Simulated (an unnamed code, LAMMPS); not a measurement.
## How settings change the result for amorphous polycarbonate of ethylene (as short chains C26O24H38) at 300 K (176 atoms)

Aim: see how far forces, energy, pressure and gap of amorphous polycarbonate of ethylene (as short chains C26O24H38) at 300 K (176 atoms) move when the settings change, and what each change costs. A setting counts as converged where the r.m.s. difference of forces stays under 1 % of the r.m.s. force.

Program: the unnamed code. Level of theory: Kohn-Sham DFT, PBE+D4, PAW (set soft_2), plane waves. Results are calculated unless marked as measured.

## 1. The starting structure

The cell holds 176 atoms: 52 C, 48 O and 76 H. Cell: a = 12.392 Å, b = 12.392 Å, c = 12.392 Å, α = 90.0°, β = 90.0°, γ = 90.0°. 2 polycarbonate of ethylene chains of 8 units with methyl end groups placed at random, at 1.28 g/cm³; overlaps pushed apart, then 20 ps at 800 K with MMFF94 bonds, angles, torsions, charges and radii (Halgren, J. Comput. Chem. 17, 490 (1996)) in harmonic and 12-6 forms. Snapshot after 30 ps at 300 K and fixed volume.

What the set-up can't give: The network of contacts between molecules at the start is that of the classical potential that made the cell, and needn't be the one that DFT or experiment would give. The density was typed from a rule of thumb and may lie off the real one at this temperature. Sampling is at Γ alone, for a cell whose shortest periodic width is 12 Å.

## 2. The classical run that made the cell

A classical potential supplies the starting structure, since it reaches far longer times than DFT.

This step: classical MD, MMFF94 bonds, angles, torsions, charges and radii (Halgren, J. Comput. Chem. 17, 490 (1996)) in harmonic and 12-6 forms; charges of ions scaled by 0.8 (LAMMPS 22 Jul 2025 - Update 4).

Input file in.lmp:

```
# amorphous polycarbonate of ethylene
units real
atom_style full
boundary p p p
bond_style harmonic
angle_style harmonic
dihedral_style opls
improper_style harmonic
special_bonds lj 0 0 0.5 coul 0 0 0.75
read_data data.lmp
neigh_modify delay 0 every 1 check yes one 4000
comm_modify cutoff 12.0
timestep 0.5
thermo_style custom step time temp pe press density
thermo_modify norm yes
# push overlapping molecules apart
pair_style soft 2.6
pair_coeff * * 0.0
variable a equal ramp(1,60)
fix ad all adapt 1 pair soft a * * v_a
velocity all create 800 649890 mom yes dist gaussian
fix lim all nve/limit 0.03
fix lan all langevin 800 800 50 649891 zero yes
thermo 1000
run 3000 post no
unfix ad
pair_style lj/cut/coul/long 9.0
pair_modify mix arithmetic tail yes
pair_coeff 1 1 0.0678 3.3680   # C
pair_coeff 2 2 0.0763 3.0430   # O
pair_coeff 3 3 0.0678 3.4070   # C
pair_coeff 4 4 0.0763 2.9870   # O
pair_coeff 5 5 0.0216 2.5400   # H
kspace_style pppm 1.0e-4
# [... 17 lines left out ...]
compute msd all msd com yes
thermo 7500
fix md all nvt temp 300 300 100
run 30000 post no
print "== T300: mean square displacement over the hold $(c_msd[4]:%.2f) A^2"
unfix md
uncompute msd
write_dump all custom T300.dump id type xs ys zs modify sort id
```

Command:

```bash
$ lmp -in in.lmp -log none -nocite
```

Numbers of over 12 decimals in the logs are rounded to 6 here.

The program printed:

```text
LAMMPS (22 Jul 2025 - Update 4)
Reading data file ...
  orthogonal box = (0 0 0) to (12.39198 12.39198 12.39198)
  176 atoms
  orthogonal box = (0 0 0) to (12.39198 12.39198 12.39198)
  174 bonds
  296 angles
  322 dihedrals
  16 impropers
   Step          Time           Temp          PotEng         Press         Density
         0   0              800            1.0722586      3589.5278      1.2819992
      1000   500            709.77299      2.8383623      24008.212      1.2819992
      2000   1000           735.86185      2.8979252      23575.834      1.2819992
      3000   1500           608.23169      2.7541289      21573.98       1.2819992
PPPM initialization ...
  G vector (1/distance) = 0.30398179
  grid = 8 8 8
  estimated relative force accuracy = 2.3542541e-05
   Step          Time           Temp          PotEng         Press         Density
[... 14 lines left out ...]
      2000   1000           633.07969     -1.5507311      6000.117       1.2819992
   Step          Time           Temp          PotEng         Press         Density
      2000   1000           633.07969     -1.5507311      6000.117       1.2819992
[... 5 lines left out ...]
   Step          Time           Temp          PotEng         Press         Density
[... 4 lines left out ...]
   Step          Time           Temp          PotEng         Press         Density
[... 2 lines left out ...]
     52500   51500          291.48502     -2.806505       2445.9255      1.2819992
     60000   59000          312.63395     -2.8775377     -1854.3416      1.2819992
     67500   66500          320.48843     -2.8406738      4765.0496      1.2819992
     72000   71000          268.39635     -2.7336265     -38.943777      1.2819992
== T300: mean square displacement over the hold 1.99 A^2
```

The input also reads data.lmp (atoms, bonds and types; not printed here).

## 3. Plane-wave single point

This run is the reference for what follows, at a cutoff of 420 eV.

Input file input.yaml:

```yaml
crystal:
  lattice:
    - [12.39198, 0.0, 0.0]
    - [0.0, 12.39198, 0.0]
    - [0.0, 0.0, 12.39198]
  atoms:
    - { symbol: C, position: [0.54115, 0.60902, 0.7992] }
    - { symbol: O, position: [0.45728, 0.66675, 0.84368] }
    - { symbol: C, position: [0.41709, 0.72639, 0.76301] }
    - { symbol: O, position: [0.44146, 0.72139, 0.6671] }
    - { symbol: O, position: [0.3479, 0.80202, 0.80426] }
    - { symbol: C, position: [0.30808, 0.86723, 0.71582] }
    - { symbol: C, position: [0.23809, 0.80188, 0.64221] }
    - { symbol: O, position: [0.13393, 0.7825, 0.69305] }
    - { symbol: C, position: [0.1146, 0.67563, 0.72075] }
    - { symbol: O, position: [0.18528, 0.60843, 0.7108] }
    - { symbol: O, position: [0.01062, 0.67246, 0.73802] }
    - { symbol: C, position: [0.96454, 0.56531, 0.74855] }
    - { symbol: C, position: [0.8494, 0.56917, 0.71082] }
    - { symbol: O, position: [0.80863, 0.46381, 0.68433] }
    - { symbol: C, position: [0.76048, 0.41472, 0.76595] }
    - { symbol: O, position: [0.75939, 0.43375, 0.86215] }
    - { symbol: O, position: [0.69267, 0.33884, 0.72125] }
    - { symbol: C, position: [0.64669, 0.27769, 0.80679] }
    - { symbol: C, position: [0.71409, 0.18378, 0.82597] }
    - { symbol: O, position: [0.79737, 0.20959, 0.90526] }
    - { symbol: C, position: [0.8531, 0.11952, 0.94381] }
    - { symbol: O, position: [0.85611, 0.03215, 0.89748] }
    - { symbol: O, position: [0.9254, 0.14601, 0.01989] }
    - { symbol: C, position: [0.92113, 0.25312, 0.06007] }
    - { symbol: C, position: [0.0056, 0.27418, 0.14676] }
    - { symbol: O, position: [0.10896, 0.29483, 0.09611] }
    - { symbol: C, position: [0.12104, 0.39825, 0.06094] }
    - { symbol: O, position: [0.06152, 0.47005, 0.08276] }
    - { symbol: O, position: [0.21756, 0.41313, 0.01193] }
    - { symbol: C, position: [0.23617, 0.52414, 0.97747] }
    - { symbol: C, position: [0.2708, 0.60548, 0.06266] }
    - { symbol: O, position: [0.28153, 0.71484, 0.02073] }
    [... 138 atom lines left out ...]
    - { symbol: H, position: [0.64676, 0.70944, 0.41356] }
    - { symbol: H, position: [0.54537, 0.59288, 0.28148] }
    - { symbol: H, position: [0.57493, 0.67297, 0.1773] }
    - { symbol: H, position: [0.45596, 0.76904, 0.37694] }
    - { symbol: H, position: [0.4703, 0.82179, 0.24023] }
    - { symbol: H, position: [0.39018, 0.71045, 0.26461] }
kpoints:
  mp_grid: { grid: [1, 1, 1] }
hamiltonian:
  xc: pbe
  dispersion: d4
scf:
  occupations: { method: gaussian, width: 0.025 }
output:
  forces: true
  stress: true
  populations: true
  dos:
    method: { smearing: { sigma: 0.1 } }
    de: 0.1
    projected: { site_lists: { C: [C], H: [H], O: [O] } }
  eigenvalues: true
  write_density: true
  write_potential: true
  volumetric_format: npy
```

Command:

```bash
$ dft run input.yaml --threads 4 --pin off --max-ram 8192MiB --backend cpu --events-out ev --progress --plain --runs-dir out
```

The program printed:

```text
Engine: dft, aarch64-unknown-linux-gnu
Pseudopotentials: kind: paw
Pseudopotential: C, paw, valence charge 4, recommended cutoff 420 eV (normal), C.paw
Pseudopotential: O, paw, valence charge 6, recommended cutoff 420 eV (normal), O.paw
Pseudopotential: H, paw, valence charge 1, recommended cutoff 420 eV (normal), H.paw
[... 5 lines on functional and potentials left out ...]
Crystal: 176 atoms, lattice volume = 1902.927 Å³
Basis set: ecut = 420 eV, 37193 PW (Γ), exchange–correlation on 180×180×180 points (8 copies of the dense FFT grid, shifted against one another)
Bands: 462, of which v1, the nominal top of the filled ones, is band 286 counted from 1 (285 counted from 0)
Symmetry: 1 space group operations
Space group: P1 (ITA 1), of the structure as read, at distance tolerance 1.2e-4 Å
k-points: 1
[... 7 lines on functional and potentials left out ...]
Initial density: superposition of atomic densities (neutral atoms: chi_scale 0, normalization atom), corrected by the library's trained network
Initial wavefunctions: pseudopotential atomic-orbital guess
Functional: x = pbe(κ = 0.804, μ = 0.219515), c = pbe(β = 0.066725)
SCF iter   1: F=—  HF=-41473.938496 eV  |F-HF|=—  |Δ(HF+E_count)|=         —  Δρ=5.03e-3  dr2=4.99e-1  ethr=1.77e-3  ⟨swp⟩=6.0  Hψ=2072  notcnv=0  defer=27
preconditioner: auto → Resta (q_TF=auto, 2.233 Å⁻¹)  ε∞=2.4  [insulator: Δε(μ)=5.315 eV  Ē_g=16.999 eV  σ=0.025 eV  W_gap=1.00  n_scr=364 (ndim 8)  ℏωp=20.4 eV  f_vac=0.276  D(μ)=0.00/eV (n_scr^D=0)  ε∞_Penn≈2.4]
SCF iter   2: F=—  HF=-41473.858683 eV  |F-HF|=—  |Δ(HF+E_count)|=   7.98e-2  Δρ=2.43e-3  dr2=1.04e-1  ethr=8.72e-5  ⟨swp⟩=3.0  Hψ=826  notcnv=0  defer=168
SCF iter   3: F=—  HF=-41473.864092 eV  |F-HF|=—  |Δ(HF+E_count)|=   5.41e-3  Δρ=1.29e-3  dr2=3.35e-2  ethr=1.82e-5  ⟨swp⟩=3.0  Hψ=587  notcnv=0  defer=168
SCF iter   4: F=—  HF=-41473.860555 eV  |F-HF|=—  |Δ(HF+E_count)|=   3.54e-3  Δρ=4.61e-4  dr2=4.78e-3  ethr=5.85e-6  ⟨swp⟩=3.0  Hψ=585  notcnv=0  defer=168
SCF iter   5: F=—  HF=-41473.860158 eV  |F-HF|=—  |Δ(HF+E_count)|=   3.97e-4  Δρ=1.75e-4  dr2=7.32e-4  ethr=8.35e-7  ⟨swp⟩=2.0  Hψ=578  notcnv=0  defer=168
SCF iter   6: F=—  HF=-41473.860086 eV  |F-HF|=—  |Δ(HF+E_count)|=   7.19e-5  Δρ=9.84e-5  dr2=1.69e-4  ethr=1.28e-7  ⟨swp⟩=2.0  Hψ=580  notcnv=0  defer=168
SCF iter   7: F=—  HF=-41473.860070 eV  |F-HF|=—  |Δ(HF+E_count)|=   1.58e-5  Δρ=2.61e-5  dr2=1.15e-5  ethr=2.96e-8  ⟨swp⟩=2.0  Hψ=580  notcnv=0  defer=168
SCF iter   8: F=—  HF=-41473.863759 eV  |F-HF|=—  |Δ(HF+E_count)|=   3.69e-3  Δρ=1.47e-5  dr2=3.58e-6  ethr=2.01e-9  ⟨swp⟩=2.0  Hψ=739  notcnv=0  defer=168
SCF iter   9: F=—  HF=-41473.863759 eV  |F-HF|=—  |Δ(HF+E_count)|=   6.28e-7  Δρ=4.67e-6  dr2=3.92e-7  ethr=6.26e-10  ⟨swp⟩=2.0  Hψ=578  notcnv=0  defer=168
SCF iter  10: F=-41473.863759 eV  HF=-41473.863759 eV  |F-HF|=2.51e-8  |Δ(HF+E_count)|=   1.79e-8  Δρ=1.74e-6  dr2=5.77e-8  ethr=1.75e-11  ⟨swp⟩=19.0  Hψ=3901  notcnv=0
SCF 1 converged in 10 iterations: F = -41473.863759 eV  dr2 = 5.77e-8
  greatest PAW one-centre occupation: 0.881 electrons in one spin orbital (limit 2), on the O atom at site 109 (counted from 0), in its partial waves of l = 0
WARN: The input density's exchange-correlation potential varies sharply where the density is thin. Do not read a vacuum level from v_tot or v_xc, or from such a field of the output density. On a cell that repeats whose density bears no net charge and no dipole along the vacuum's axis use v_es (v_loc + v_h of the components); [...]
SCF converged after 10 iterations
Free energy (F): -41473.863759 eV
Harris-Foulkes:  -41473.863759 eV  (|F-HF|=2.51e-8)
Internal energy: -41473.863759 eV  (E = F + TS)
E sigma→0 (E₀):  -41473.863759 eV
Fermi energy:    1.760309 eV
--- Per-component energies (eV) ---
  E_band       = -4864.809183
  E_kinetic    = 14189.952565
  E_local      = -49745.495072  (includes V_loc(G=0)·N_el)
  E_nonlocal   = 3847.728204
  E_hartree    = 18706.035264
  E_xc         = -6681.755722
  E_vxc        = -8437.152271  (∫ρ·V_xc dr)
  E_paw        = -12804.461351  (= ΣΔE_a)
  E_vpaw       = -2131.927748  (= ΣTr[D̂ρ^β])
  E_aug_tail   = 0.014322  (compensation charges beyond the density's cutoff)
  E_ewald      = -8976.804387
  E_disp       = -9.077582  (pairwise vdW)
  E_smearing   = -0.000000  (= −TS)
  E_closure    = -0.000000  (closes the sum)
  Σ components = -41473.863759   (vs F -41473.863759, Δ=0.00e0)
--- Forces (eV/Å), atoms counted from 1 ---
  atom   1  C      2.83605300    -1.90036273     1.53350841
  atom   2  O     -1.83428818     0.79791854    -0.83201158
  atom   3  C     -0.99267108     1.75169067    -0.43210298
  atom   4  O      0.24446939    -0.42210031     1.10181485
  atom   5  O      0.89189917    -1.11331887    -0.59976538
  atom   6  C     -0.79542567    -0.37551977     1.01657157
  atom   7  C      0.33277276    -1.88145315    -0.03614039
  atom   8  O      0.08524153    -0.25934132     0.06538858
  atom   9  C      2.37527890     1.99733377    -2.14164354
  atom  10  O     -1.09481881    -0.90571843     0.92934762
  atom  11  O     -1.53126238    -1.47184161     0.73031669
  atom  12  C      1.07862786    -1.53362181     0.82057179
  atom  13  C     -0.25293908     1.56816201     0.48560703
  atom  14  O      0.58576346     0.97676192    -0.15161684
[...]
atom 175  H     -0.02925467     0.55256205     0.11637556
  atom 176  H      0.26106392    -0.07633340    -0.03286274
  max |Σ_I F_I| component: 1.96e-4 eV/Å
--- Stress (GPa, compression-positive) ---
        1.754808      -0.576714       0.453350
       -0.576713       0.477852      -0.824934
        0.453351      -0.824935       0.239773
  P = ⅓ Tr σ = 0.8241 GPa (8.241 kbar)
--- Band table (eV) ---
  k-point 0: bands = ["-23.7152", "-23.6537", "-23.6388", "-23.5489", [... 446 levels ...], "11.3446", "11.4123", "11.4273", "11.4422", "11.4787", "11.4971", "11.5290", "11.5835", "11.6311", "11.6678", "11.6697", "11.6919"]
--- Löwdin populations: 176 sites ---
  site symbol       q [e]
     0      C      4.2264
     1      O      6.2373
     2      C      3.2996
[...]
175      H      0.8083
  spilling = 0.012908 (of n_electrons = 572.000000)
```

It took 38 s on 4 threads of Arm Neoverse V2, shared host; peak memory 2.6 GiB.

The program notes that the exchange-correlation potential is rough where the density is thin.

Read from the output:

- free energy: -41473.8638 eV
- free energy per atom: -235.6470 eV/atom
- SCF cycles: 10
- pressure: 0.8241 GPa
- r.m.s. force component: 0.9482 eV/Å
- longest force: 4.718 eV/Å
- Fermi energy: 1.76 eV
- gap (highest filled to lowest empty level): 5.211 eV
- spilling of the projection: 0.01291

The r.m.s. force component of 0.95 eV/Å and the pressure of 0.82 GPa set the scale for the differences below.

## 4. Functional RPBE+D4

This functional strengthens the gradient correction of exchange, which tends to weaken binding against PBE. Besides, the parameters of the dispersion term change with the functional.

This step: Kohn-Sham DFT, RPBE+D4, PAW (set soft_2), plane waves (unnamed code).

input.yaml, the sections that differ from step 3:

```yaml
hamiltonian:
  xc: rpbe
  dispersion: d4
output:
  forces: true
  stress: true
  populations: intrinsic
  dos:
    method: { smearing: { sigma: 0.15 } }
    de: 0.1
    projected: { site_lists: { C: [C], H: [H], O: [O] } }
  eigenvalues: true
# crystal, kpoints, scf: as in step 3
```

The program printed:

```text
[...]
Crystal: 176 atoms, lattice volume = 1902.927 Å³
Basis set: ecut = 420 eV, 37193 PW (Γ), exchange–correlation on 180×180×180 points (8 copies of the dense FFT grid, shifted against one another)
Bands: 462, of which v1, the nominal top of the filled ones, is band 286 counted from 1 (285 counted from 0)
Symmetry: 1 space group operations
[...]
k-points: 1
[...]
SCF iter   1: F=—  HF=-41652.524777 eV  |F-HF|=—  |Δ(HF+E_count)|=         —  Δρ=6.18e-3  dr2=6.45e-1  ethr=1.77e-3  ⟨swp⟩=6.0  Hψ=1868  notcnv=0  defer=145
[...]
SCF iter   9: F=—  HF=-41652.419844 eV  |F-HF|=—  |Δ(HF+E_count)|=   1.08e-6  Δρ=4.38e-6  dr2=3.42e-7  ethr=6.30e-10  ⟨swp⟩=2.0  Hψ=576  notcnv=0  defer=168
SCF iter  10: F=-41652.419844 eV  HF=-41652.419844 eV  |F-HF|=7.87e-8  |Δ(HF+E_count)|=   9.61e-8  Δρ=2.06e-6  dr2=7.65e-8  ethr=1.75e-11  ⟨swp⟩=14.0  Hψ=2879  notcnv=0
SCF 1 converged in 10 iterations: F = -41652.419844 eV  dr2 = 7.65e-8
[...]
SCF converged after 10 iterations
Free energy (F): -41652.419844 eV
[...]
Internal energy: -41652.419844 eV  (E = F + TS)
E sigma→0 (E₀):  -41652.419844 eV
Fermi energy:    1.918841 eV
[...]
Σ components = -41652.419844   (vs F -41652.419844, Δ=0.00e0)
--- Forces (eV/Å), atoms counted from 1 ---
  atom   1  C      3.04195955    -2.01563864     1.48229949
  atom   2  O     -1.92774083     0.77573457    -0.54748228
  atom   3  C     -1.02769675     1.77483373    -0.47384762
  atom   4  O      0.32189031    -0.43784165     0.84450978
[...]
atom 176  H      0.28352955    -0.08213045    -0.02707590
  max |Σ_I F_I| component: 1.86e-4 eV/Å
--- Stress (GPa, compression-positive) ---
        2.594015      -0.638499       0.452687
       -0.638499       1.454879      -0.853181
        0.452688      -0.853182       1.036094
  P = ⅓ Tr σ = 1.6950 GPa (16.950 kbar)
--- Band table (eV) ---
[...]
--- intrinsic populations: 176 sites ---
  site symbol       q [e]
     0      C      4.3019
     1      O      6.3021
     2      C      3.3409
[...]
175      H      0.8233
  spilling = 0.000000 (of n_electrons = 572.000000)
```

Elapsed: 36 s, on 4 threads; peak memory 2.7 GiB.

Forces differ from the reference by 103 meV/Å r.m.s., 11 % of their size; the pressure by +0.87 GPa and the gap by +0.044 eV.

## 5. Accuracy high

The program's preset is set to high. The cutoff stays at 420 eV, so this doesn't test the plane-wave basis.

This step: Kohn-Sham DFT, PBE+D4, PAW (set soft_2), plane waves (unnamed code).

input.yaml, the sections that differ from step 4:

```yaml
hamiltonian:
  xc: pbe
  dispersion: d4
output:
  forces: true
  stress: true
  populations: true
  dos:
    method: { smearing: { sigma: 0.08 } }
    de: 0.1
    projected: { site_lists: { C: [C], H: [H], O: [O] } }
  eigenvalues: true
accuracy: high
# crystal, kpoints, scf: as in step 4
```

The program printed:

```text
[...]
Crystal: 176 atoms, lattice volume = 1902.927 Å³
Basis set: ecut = 420 eV, 37193 PW (Γ), exchange–correlation on 192×192×192 points (8 copies of the dense FFT grid, shifted against one another)
Bands: 462, of which v1, the nominal top of the filled ones, is band 286 counted from 1 (285 counted from 0)
Symmetry: 1 space group operations
[...]
k-points: 1
[...]
SCF iter   1: F=—  HF=-41473.938352 eV  |F-HF|=—  |Δ(HF+E_count)|=         —  Δρ=5.03e-3  dr2=4.99e-1  ethr=1.77e-3  ⟨swp⟩=6.0  Hψ=2072  notcnv=0  defer=27
[...]
SCF iter  11: F=—  HF=-41473.863759 eV  |F-HF|=—  |Δ(HF+E_count)|=   3.08e-9  Δρ=9.56e-7  dr2=1.60e-8  ethr=9.90e-12  ⟨swp⟩=2.0  Hψ=578  notcnv=0
SCF iter  12: F=-41473.863759 eV  HF=-41473.863759 eV  |F-HF|=1.82e-10  |Δ(HF+E_count)|=   2.26e-9  Δρ=2.14e-7  dr2=9.52e-10  ethr=1.00e-12  ⟨swp⟩=4.0  Hψ=1701  notcnv=0
SCF 1 converged in 12 iterations: F = -41473.863759 eV  dr2 = 9.52e-10
[...]
SCF converged after 12 iterations
Free energy (F): -41473.863759 eV
[...]
Internal energy: -41473.863759 eV  (E = F + TS)
E sigma→0 (E₀):  -41473.863759 eV
Fermi energy:    1.760310 eV
[...]
Σ components = -41473.863759   (vs F -41473.863759, Δ=0.00e0)
--- Forces (eV/Å), atoms counted from 1 ---
  atom   1  C      2.83603839    -1.90035327     1.53350927
  atom   2  O     -1.83428604     0.79791827    -0.83203544
  atom   3  C     -0.99266603     1.75168052    -0.43210754
  atom   4  O      0.24446377    -0.42210087     1.10182514
[...]
atom 176  H      0.26105670    -0.07633326    -0.03286059
  max |Σ_I F_I| component: 1.56e-5 eV/Å
--- Stress (GPa, compression-positive) ---
        1.754828      -0.576714       0.453351
       -0.576713       0.477860      -0.824939
        0.453352      -0.824940       0.239778
  P = ⅓ Tr σ = 0.8242 GPa (8.242 kbar)
--- Band table (eV) ---
[...]
--- Löwdin populations: 176 sites ---
  site symbol       q [e]
     0      C      4.2264
     1      O      6.2373
     2      C      3.2996
[...]
175      H      0.8083
  spilling = 0.012908 (of n_electrons = 572.000000)
```

It took 42 s on 4 threads; peak memory 2.7 GiB.

Forces differ from the reference by 0.012 meV/Å r.m.s., 0.0013 % of their size, well within a tolerance of 1 %.

(Continued in part 2 of 3.)

[Logs are printed without paths, hosts, clocks, repeated set-up lines and the standing remarks that a program may print on its own settings, such as how far it seeks lower states.]

[Hosts, paths, dates, database ids (printed as entryN), source tags and the programs' standing remarks are cut or masked in the printed files.]

[The MMFF94 radii named for the starting cell were scaled by 0.96; in molecules described by MMFF94, hydrogen bound to N, O or S took a small fixed 12-6 site in their place.]
